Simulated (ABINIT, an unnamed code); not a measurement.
An input for the unnamed code (ZnCl2 (P4_2/nmc)):

```yaml
crystal:
  lattice:
    - [3.7, 0.0, 0.0]
    - [0.0, 3.7, 0.0]
    - [0.0, 0.0, 10.67]
  atoms:
    - { symbol: Zn, position: [0.0, 0.0, 0.0] }
    - { symbol: Zn, position: [0.5, 0.5, 0.5] }
    - { symbol: Cl, position: [0.0, 0.5, 0.125] }
    - { symbol: Cl, position: [0.0, 0.5, 0.625] }
    - { symbol: Cl, position: [0.5, 0.0, 0.375] }
    - { symbol: Cl, position: [0.5, 0.0, 0.875] }
kpoints:
  mp_grid: { grid: [4, 4, 1] }
hamiltonian:
  xc: lda
scf:
  occupations: { method: fixed }
gw:
  n_empty_bands: 177
  ecut_chi: 141.5
  qp_bands: [v2, c2]
  qp_kpoints: [[0.0, 0.0, 0.0]]
  screening: { model: contour_deformation }
```

The database entry behind the starting cell has ideal inner coordinates that were not refined, so it need not match the best structure at ambient conditions.

```sh
dft run input.yaml --threads 4 --pin off --max-ram 14745MiB --backend cpu --events-out ev --progress --plain --runs-dir out
```

Question: Estimate wall time and host memory on 4 threads of Intel Xeon Platinum 8259CL at 2.50GHz (Skylake/Cascade Lake), shared host.

It took 31 s; on shared hardware allow 16 s to 62 s. Peak host memory was 0.78 GiB. The sizes that set the cost: 2859 plane waves a state, 6 irreducible k points, 545 plane waves in the screening and 7 SCF cycles.

The screening grows as filled bands × empty bands × pairs of k points, times the square of the screening basis for the matrix.

[Paths, hosts, dates, memory and timing lines, banners, echoed tables and standing remarks are left out of the program output.]

[Logs are printed without paths, hosts, clocks, repeated set-up lines and the standing remarks that a program may print on its own settings, such as how far it seeks lower states.]

[Runs of the session that timed out or met a known fault of the program may be left out.]

[Hosts, paths, dates, database ids (printed as entryN), source tags and the programs' standing remarks are cut or masked in the printed files.]

[G0W0 gaps are taken among the corrected bands and points alone; a level outside them can change the order at an edge.]

[Where the unnamed code stands beside ABINIT at settings called matched, ABINIT's density can come from a denser mesh and the files from another edition; pairs whose starting gaps differed by over 0.03 eV were left out, so agreement reads better than it is.]
